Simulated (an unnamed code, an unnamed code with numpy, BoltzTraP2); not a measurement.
# HfO2: deformation potentials from strained cells, part 2 of 2

What does a small strain do to the gap and valleys of HfO2?

unnamed code; DFT PBEsol, scalar-relativistic, plane waves, PAW.

So far, gap on the ground-state mesh (eV): step 2 (run at the given cell) 3.98; step 3 (curvature at the band edges) 3.98.

**7. Strained cell: along x, -0.5 %**

The same strain reversed: the difference of the two runs gives the linear term.

The cell differs from the one that the last finished run ended in (a 5.144 → 5.092 Å; other edges change by under 0.2 %).

Input file input.yaml:

```yaml
crystal:
  lattice:
    - [5.09241, 0.0, 0.0]
    - [0.0, 5.1857, 0.0]
    - [-0.854369685, 0.0, 5.213867]
  atoms:
    - { symbol: Hf, position: [0.2765306997, 0.0427986098, 0.2083128589] }
    - { symbol: Hf, position: [0.7234693003, 0.5427986098, 0.2916871411] }
    - { symbol: Hf, position: [0.7234693003, 0.9572013902, 0.7916871411] }
    - { symbol: Hf, position: [0.2765306997, 0.4572013902, 0.7083128589] }
    - { symbol: O, position: [0.4484881682, 0.7579465589, 0.4789457083] }
    - { symbol: O, position: [0.5515118318, 0.2579465589, 0.0210542917] }
    - { symbol: O, position: [0.5515118318, 0.2420534411, 0.5210542917] }
    - { symbol: O, position: [0.4484881682, 0.7420534411, 0.9789457083] }
    - { symbol: O, position: [0.0700213177, 0.3345281569, 0.3437405254] }
    - { symbol: O, position: [0.9299786823, 0.8345281569, 0.1562594746] }
    - { symbol: O, position: [0.9299786823, 0.6654718431, 0.6562594746] }
    - { symbol: O, position: [0.0700213177, 0.1654718431, 0.8437405254] }
kpoints:
  mp_grid: { grid: [4, 4, 4] }
hamiltonian:
  xc: pbesol
scf:
  occupations: { method: gaussian, width: 0.01 }
  n_extra_bands: 11
output:
  forces: true
  stress: true
  eigenvalues: true
  eigenstates: { kpoints: [[0.5, 0.0, 0.0], [0.0, 0.0, 0.0], [0.0, 0.0, 0.0]] }
  write_potential: true
  volumetric_format: npy
relax:
  adjacent_minimum: "off"
  f_tol: 0.002
  max_steps: 30
```

On the command line:

```
$ dft run input.yaml --threads 4 --pin off --max-ram 16384MiB --backend cpu --events-out ev --progress --plain --runs-dir out
```

Numbers of over 12 decimals in the logs are rounded to 6 here.

The program printed:

```text
[...]
Crystal: 12 atoms, lattice volume = 137.686 Å³
Basis set: ecut = 420 eV, 2695 PW (Γ), exchange–correlation on 72×72×72 points (8 copies of the dense FFT grid, shifted against one another)
Bands: 87, of which v1, the nominal top of the filled ones, is band 76 counted from 1 (75 counted from 0)
Symmetry: 4 space group operations
[...]
- { symbol: O, position: [0.447372, 0.758302, 0.479298] }
    - { symbol: O, position: [0.552628, 0.258302, 0.020702] }
    - { symbol: O, position: [0.552628, 0.241698, 0.520702] }
    - { symbol: O, position: [0.447372, 0.741698, 0.979298] }
    - { symbol: O, position: [0.071022, 0.336202, 0.342474] }
    - { symbol: O, position: [0.928978, 0.836202, 0.157526] }
    - { symbol: O, position: [0.928978, 0.663798, 0.657526] }
    - { symbol: O, position: [0.071022, 0.163798, 0.842474] }
[key lines of the parts left out:]
SCF converged after 7 iterations
Free energy (F): -66901.149136 eV
Fermi energy:    16.071853 eV
P = ⅓ Tr σ = -0.9482 GPa (-9.482 kbar)
```

Run time: 38 s. Hardware: 4 threads of Arm Neoverse V2, shared host; peak memory 0.73 GiB.

The steps of the relaxation:

```
step  energy less that of the first step (eV)  largest force component (eV/Å)
   1                                   0.0000                          0.0680
   2                                  -0.0005                          0.0431
   3                                  -0.0008                          0.0128
   4                                  -0.0010                          0.0123
   5                                  -0.0011                          0.0013
```

The run keeps the 4 symmetry operations that it works with, so distortions that break them were not tested.

The atoms that moved most (Å):

```
atom      dx      dy      dz  length
  O9   0.006   0.009  -0.007   0.013
 O12   0.006  -0.009  -0.007   0.013
 O11  -0.006  -0.009   0.007   0.013
 O10  -0.006   0.009   0.007   0.013
  O8  -0.006  -0.002   0.002   0.007
  O5  -0.006   0.002   0.002   0.007
  O7   0.006  -0.002  -0.002   0.007
  O6   0.006   0.002  -0.002   0.007
```

Final coordinates:

```xyz
12
Lattice="5.0924 0.0000 0.0000 0.0000 5.1857 0.0000 -0.8544 0.0000 5.2139" Properties=species:S:1:pos:R:3 pbc="T T T"
Hf    1.2324    0.2224    1.0868
Hf    3.4328    2.8153    1.5201
Hf    3.0056    4.9633    4.1270
Hf    0.8052    2.3704    3.6938
O     1.8687    3.9323    2.4990
O     2.7965    1.3395    0.1079
O     2.3693    1.2534    2.7149
O     1.4415    3.8462    5.1059
O     0.0691    1.7434    1.7856
O     4.5962    4.3363    0.8213
O     4.1690    3.4423    3.4283
O    -0.3581    0.8494    4.3925
```

From the run's Fermi level; bands 1 to 76 are filled. Levels at the listed points:

```
 k1  k2  k3  band 74 (eV)  band 75 (eV)  band 76 (eV)  band 77 (eV)  band 78 (eV)  band 79 (eV)
0.5   0   0        -2.589        -2.414         -2.09          1.99         3.064         3.201
  0   0   0        -2.491        -2.164         -1.99          2.44         3.094         3.199
  0   0   0        -2.491        -2.164         -1.99          2.44         3.094         3.199
```

From the first step to the last the energy fell by 0.001 eV, and the largest move was 0.013 Å (O9 and 3 other atoms alike).

**8. Strained cell: along y, +0.5 %**

A stretch along y gives the potentials and stresses for that axis.

The cell differs from the one that the last finished run ended in (a 5.092 → 5.118 Å, b 5.186 → 5.212 Å).

input.yaml, as its differences from that of step 7:

```diff
@@ -2,5 +2,5 @@
   lattice:
-    - [5.09241, 0.0, 0.0]
-    - [0.0, 5.1857, 0.0]
-    - [-0.854369685, 0.0, 5.213867]
+    - [5.118, 0.0, 0.0]
+    - [0.0, 5.2116285, 0.0]
+    - [-0.858663, 0.0, 5.213867]
   atoms:
```

The program printed:

```text
[...]
Crystal: 12 atoms, lattice volume = 139.070 Å³
Basis set: ecut = 420 eV, 2731 PW (Γ), exchange–correlation on 72×72×72 points (8 copies of the dense FFT grid, shifted against one another)
Bands: 87, of which v1, the nominal top of the filled ones, is band 76 counted from 1 (75 counted from 0)
Symmetry: 4 space group operations
[...]
- { symbol: O, position: [0.448782, 0.758165, 0.478708] }
    - { symbol: O, position: [0.551218, 0.258165, 0.021292] }
    - { symbol: O, position: [0.551218, 0.241835, 0.521292] }
    - { symbol: O, position: [0.448782, 0.741835, 0.978708] }
    - { symbol: O, position: [0.070155, 0.335098, 0.343321] }
    - { symbol: O, position: [0.929845, 0.835098, 0.156679] }
    - { symbol: O, position: [0.929845, 0.664902, 0.656679] }
    - { symbol: O, position: [0.070155, 0.164902, 0.843321] }
[key lines of the parts left out:]
SCF converged after 2 iterations
Free energy (F): -66901.130069 eV
Fermi energy:    15.888188 eV
P = ⅓ Tr σ = -3.1180 GPa (-31.180 kbar)
```

Elapsed: 32 s, on 4 threads; peak memory 0.73 GiB.

From the run's Fermi level; bands 1 to 76 are filled. Levels at the listed points:

```csv
k1,k2,k3,band 74 (eV),band 75 (eV),band 76 (eV),band 77 (eV),band 78 (eV),band 79 (eV)
0.5,0,0,-2.566,-2.43,-2.086,1.986,3.028,3.162
0,0,0,-2.522,-2.173,-1.986,2.422,3.02,3.151
0,0,0,-2.522,-2.173,-1.986,2.422,3.02,3.151
```

**9. Strained cell: along y, -0.5 %**

The opposite sign, so that central differences cancel the even orders.

The cell differs from the one that the last finished run ended in (b 5.212 → 5.160 Å).

input.yaml, as its differences from that of step 8:

```diff
@@ -3,3 +3,3 @@
     - [5.118, 0.0, 0.0]
-    - [0.0, 5.2116285, 0.0]
+    - [0.0, 5.1597715, 0.0]
     - [-0.858663, 0.0, 5.213867]
```

The program printed:

```text
[...]
Crystal: 12 atoms, lattice volume = 137.686 Å³
Basis set: ecut = 420 eV, 2687 PW (Γ), exchange–correlation on 72×72×72 points (8 copies of the dense FFT grid, shifted against one another)
Bands: 87, of which v1, the nominal top of the filled ones, is band 76 counted from 1 (75 counted from 0)
Symmetry: 4 space group operations
[...]
- { symbol: O, position: [0.448216, 0.757735, 0.479143] }
    - { symbol: O, position: [0.551784, 0.257735, 0.020857] }
    - { symbol: O, position: [0.551784, 0.242265, 0.520857] }
    - { symbol: O, position: [0.448216, 0.742265, 0.979143] }
    - { symbol: O, position: [0.069854, 0.333911, 0.344209] }
    - { symbol: O, position: [0.930146, 0.833911, 0.155791] }
    - { symbol: O, position: [0.930146, 0.666089, 0.655791] }
    - { symbol: O, position: [0.069854, 0.166089, 0.844209] }
[key lines of the parts left out:]
SCF converged after 5 iterations
Free energy (F): -66901.146658 eV
Fermi energy:    16.095547 eV
P = ⅓ Tr σ = -0.6940 GPa (-6.940 kbar)
```

It took 28 s on 4 threads; peak memory 0.73 GiB.

From the run's Fermi level; bands 1 to 76 are filled. Levels at the listed points:

| k1 | k2 | k3 | band 74 (eV) | band 75 (eV) | band 76 (eV) | band 77 (eV) | band 78 (eV) | band 79 (eV) |
| --- | --- | --- | --- | --- | --- | --- | --- | --- |
| 0.5 | 0 | 0 | -2.588 | -2.429 | -2.079 | 1.99 | 3.063 | 3.15 |
| 0 | 0 | 0 | -2.494 | -2.214 | -1.99 | 2.459 | 3.038 | 3.139 |
| 0 | 0 | 0 | -2.494 | -2.214 | -1.99 | 2.459 | 3.038 | 3.139 |

**10. Strained cell: along z, +0.5 %**

A stretch along z gives the potentials and stresses for that axis.

The cell differs from the one that the last finished run ended in (b 5.160 → 5.186 Å, c 5.284 → 5.310 Å).

input.yaml, as its differences from that of step 9:

```diff
@@ -3,4 +3,4 @@
     - [5.118, 0.0, 0.0]
-    - [0.0, 5.1597715, 0.0]
-    - [-0.858663, 0.0, 5.213867]
+    - [0.0, 5.1857, 0.0]
+    - [-0.858663, 0.0, 5.239936335]
   atoms:
```

The program printed:

```text
[...]
Crystal: 12 atoms, lattice volume = 139.070 Å³
Basis set: ecut = 420 eV, 2723 PW (Γ), exchange–correlation on 72×72×72 points (8 copies of the dense FFT grid, shifted against one another)
Bands: 87, of which v1, the nominal top of the filled ones, is band 76 counted from 1 (75 counted from 0)
Symmetry: 4 space group operations
[...]
- { symbol: O, position: [0.448766, 0.757737, 0.477829] }
    - { symbol: O, position: [0.551234, 0.257737, 0.022171] }
    - { symbol: O, position: [0.551234, 0.242263, 0.522171] }
    - { symbol: O, position: [0.448766, 0.742263, 0.977829] }
    - { symbol: O, position: [0.068740, 0.331582, 0.346673] }
    - { symbol: O, position: [0.931260, 0.831582, 0.153327] }
    - { symbol: O, position: [0.931260, 0.668418, 0.653327] }
    - { symbol: O, position: [0.068740, 0.168418, 0.846673] }
[key lines of the parts left out:]
SCF converged after 5 iterations
Free energy (F): -66901.132855 eV
Fermi energy:    15.894785 eV
P = ⅓ Tr σ = -2.8095 GPa (-28.095 kbar)
```

The job ended after 43 s (4 threads; peak memory 0.72 GiB; 2.8 min of CPU time).

From the run's Fermi level; bands 1 to 76 are filled. Levels at the listed points:

```csv
k1,k2,k3,band 74 (eV),band 75 (eV),band 76 (eV),band 77 (eV),band 78 (eV),band 79 (eV)
0.5,0,0,-2.567,-2.439,-2.083,1.991,3.025,3.111
0,0,0,-2.508,-2.186,-1.991,2.458,3.018,3.134
0,0,0,-2.508,-2.186,-1.991,2.458,3.018,3.134
```

**11. Strained cell: along z, -0.5 %**

The opposite sign, so that central differences cancel the even orders.

The cell differs from the one that the last finished run ended in (c 5.310 → 5.258 Å).

input.yaml, as its differences from that of step 10:

```diff
@@ -4,3 +4,3 @@
     - [0.0, 5.1857, 0.0]
-    - [-0.858663, 0.0, 5.239936335]
+    - [-0.858663, 0.0, 5.187797665]
   atoms:
```

The program printed:

```text
[...]
Crystal: 12 atoms, lattice volume = 137.686 Å³
Basis set: ecut = 420 eV, 2697 PW (Γ), exchange–correlation on 72×72×72 points (8 copies of the dense FFT grid, shifted against one another)
Bands: 87, of which v1, the nominal top of the filled ones, is band 76 counted from 1 (75 counted from 0)
Symmetry: 4 space group operations
[...]
- { symbol: O, position: [0.448223, 0.758156, 0.480010] }
    - { symbol: O, position: [0.551777, 0.258156, 0.019990] }
    - { symbol: O, position: [0.551777, 0.241844, 0.519990] }
    - { symbol: O, position: [0.448223, 0.741844, 0.980010] }
    - { symbol: O, position: [0.071411, 0.337717, 0.340587] }
    - { symbol: O, position: [0.928589, 0.837717, 0.159413] }
    - { symbol: O, position: [0.928589, 0.662283, 0.659413] }
    - { symbol: O, position: [0.071411, 0.162283, 0.840587] }
[key lines of the parts left out:]
SCF converged after 5 iterations
Free energy (F): -66901.146759 eV
Fermi energy:    16.087843 eV
P = ⅓ Tr σ = -1.0651 GPa (-10.651 kbar)
```

Elapsed: 41 s, on 4 threads; peak memory 0.73 GiB.

From the run's Fermi level; bands 1 to 76 are filled. Levels at the listed points:

```
 k1  k2  k3  band 74 (eV)  band 75 (eV)  band 76 (eV)  band 77 (eV)  band 78 (eV)  band 79 (eV)
0.5   0   0        -2.589        -2.418        -2.086         1.988         3.069         3.206
  0   0   0        -2.491          -2.2        -1.988         2.427         3.042          3.16
  0   0   0        -2.491          -2.2        -1.988         2.427         3.042          3.16
```

**12. Deformation potentials**

Levels of different cells share no zero. Differences between bands need none; single edges are taken against the potential at the nuclei and a deep semicore band.

This step: DFT PBEsol, scalar-relativistic, plane waves, PAW (unnamed code with numpy post-processing).

Numbers from this step:

- modulus for uniform scaling (Voigt): 203.3 GPa
- conduction volume potential: 4.127 eV, from the deepest semicore band
- valence volume potential: 4.537 eV, from the deepest semicore band
- longitudinal constants: 326.4, 406.7, 273.4 GPa, along x, y and z of the run's Cartesian frame, ions relaxed
- effective acoustic potentials: 4.46, 4.97 eV, electrons and holes, as the scattering model takes them: the volume part, with a shear part where a uniaxial potential or b and d were obtained; below cubic symmetry the r.m.s. over the strain directions that were run, each counted once
- volume deformation potential of the gap: -0.41 eV, dE_gap/dlnV

Central differences at +-0.005; hydro per unit volume strain; mean over a degenerate set; potential at the nuclei: smooth potential under a Gaussian of 0.2 Å, mean over atoms; neither reference gives absolute potentials. Deformation, by row:

| strain | band | point | kx (Å⁻¹) | ky (Å⁻¹) | kz (Å⁻¹) | dE/d(strain), from the electrostatic potential at the nuclei (eV) | the same from the deepest semicore band (eV) | lowest branch less the mean (eV) | highest branch less the mean (eV) |
| --- | --- | --- | --- | --- | --- | --- | --- | --- | --- |
| hydro | conduction | Y | -0.614 | 0 | -0.101 | 1.8 | 4.127 | - | - |
| hydro | conduction | Γ | 0 | 0 | 0 | 1.798 | 4.125 | - | - |
| hydro | valence | Γ | 0 | 0 | 0 | 2.21 | 4.537 | - | - |
| xx | conduction | Y | -0.614 | 0 | -0.101 | 3.891 | 6.382 | - | - |
| xx | conduction | Γ | 0 | 0 | 0 | 4.275 | 6.765 | - | - |
| xx | valence | Γ | 0 | 0 | 0 | 4.851 | 7.342 | - | - |
| yy | conduction | Y | -0.614 | 0 | -0.101 | 0.108 | 2.77 | - | - |
| yy | conduction | Γ | 0 | 0 | 0 | -3.297 | -0.635 | - | - |
| yy | valence | Γ | 0 | 0 | 0 | 0.787 | 3.448 | - | - |
| zz | conduction | Y | -0.614 | 0 | -0.101 | 1.488 | 3.353 | - | - |
| zz | conduction | Γ | 0 | 0 | 0 | 4.353 | 6.218 | - | - |
| zz | valence | Γ | 0 | 0 | 0 | 0.994 | 2.86 | - | - |

One per cent more volume, by uniform scaling, moves the gap of 3.98 eV by -4 meV.

**13. What came out**

- modulus for uniform scaling (Voigt): 203.3 GPa
- conduction volume potential: 4.127 eV, from the deepest semicore band
- valence volume potential: 4.537 eV, from the deepest semicore band
- longitudinal constants: 326.4, 406.7, 273.4 GPa, along x, y and z of the run's Cartesian frame, ions relaxed
- effective acoustic potentials: 4.46, 4.97 eV, electrons and holes, as the scattering model takes them: the volume part, with a shear part where a uniaxial potential or b and d were obtained; below cubic symmetry the r.m.s. over the strain directions that were run, each counted once
- volume deformation potential of the gap: -0.41 eV, dE_gap/dlnV

What this shows: The gap changes by -0.41 eV per unit of uniform volume strain; no pressure coefficient is given, since the simple scheme used here fails for monoclinic and triclinic cells, for very soft cells and where levels near the edge can cross. Uniform shrinking of the cell opens the gap. Differences between bands need no reference. Shifts of a single edge depend on the reference, and neither one used here is absolute. Spin–orbit coupling is left out, which can shift and split bands of the heavier elements. The cell is held at the given size, where this functional leaves a pressure of -1.9 GPa; gaps, masses and elastic constants belong to that cell. Heavy hole masses rest on level differences of a few meV, which the changing plane-wave count disturbs at this cutoff; they can be off by a quarter.

[Launcher and loader lines and one remark on files are left out of these logs.]

[Logs are printed without paths, hosts, clocks, repeated set-up lines and the standing remarks that a program may print on its own settings, such as how far it seeks lower states.]

[Hosts, paths, dates, database ids (printed as entryN), source tags and the programs' standing remarks are cut or masked in the printed files.]
